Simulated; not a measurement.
```json
{"subject": "HfSn2: unfolded bands", "lattice_ang": [[5.4988, 0.0, 0.0], [-2.7494, 4.7621, 0.0], [0.0, 0.0, 7.6425]], "atoms": [["Hf", 0.0, 0.5, 0.6667], ["Hf", 0.5, 0.0, 0.0], ["Hf", 0.5, 0.5, 0.3333], ["Sn", 0.335, 0.1675, 0.6667], ["Sn", 0.8325, 0.665, 0.0], ["Sn", 0.8325, 0.1675, 0.3333], ["Sn", 0.665, 0.8325, 0.6667], ["Sn", 0.1675, 0.335, 0.0], ["Sn", 0.1675, 0.8325, 0.3333]], "method": "DFT, LDA, plane-wave PAW, default files, scalar-relativistic", "program": "unnamed code", "settings": "cutoff 420 eV, 6×6×6 k-mesh, Fermi-Dirac occupations, smearing width 0.05 eV, photon energies (21.2, 100, 1486.7, 5414.7) eV, gaussian fwhm 0.6 eV, lorentzian fwhm at zero 0.05 eV, lorentzian slope 0.03 eV per eV, sample temperature 300 K, light unpolarised, analyser angle 90 deg from the beam (unpolarised) or the polarisation (linear), emission gaussian fwhm 0.8 eV, DOS k mesh 12×12×6, DOS method tetrahedron, spectral half width 0.08 eV, supercell matrix ([1, -1, 0], [1, 2, 0], [0, 0, 1]), paw", "cost": "1 run, 67 s in all on 4 threads of Intel Xeon Platinum 8488C (Sapphire Rapids), shared host (the runs of this entry)", "notes": "Spin–orbit coupling is left out, which matters for the heavy atoms here.", "results": {"least_gap_of_the_main_run_on_its_meshes_and_path": "under 0.05 eV or none", "weight_of_the_stored_levels_near_the_edges_6_ev_each_way_at_most_held_by_levels_of_under_half_a_state": "73 %, in 18.7 levels a point", "strongest_listed_peak_within_13_ev_of_the_zero_at_1486p7_ev": "12.2 eV binding, mostly Hf 4f", "strongest_listed_peak_within_13_ev_of_the_zero_at_21p2_ev": "0.8 eV binding, mostly Hf 5d", "hf_5d_centre_of_the_filled_part": "-2.35 eV (3.3 states an atom)"}}
```

[Logs are printed without paths, hosts, clocks, repeated set-up lines and the standing remarks that a program may print on its own settings, such as how far it seeks lower states.]

[Hosts, paths, dates, database ids (printed as entryN), source tags and the programs' standing remarks are cut or masked in the printed files.]

[Maps of the electrostatic potential energy from the program leave out the sawtooth potential of an applied field or a dipole correction, so their vacuum need not be flat; work functions include it.]
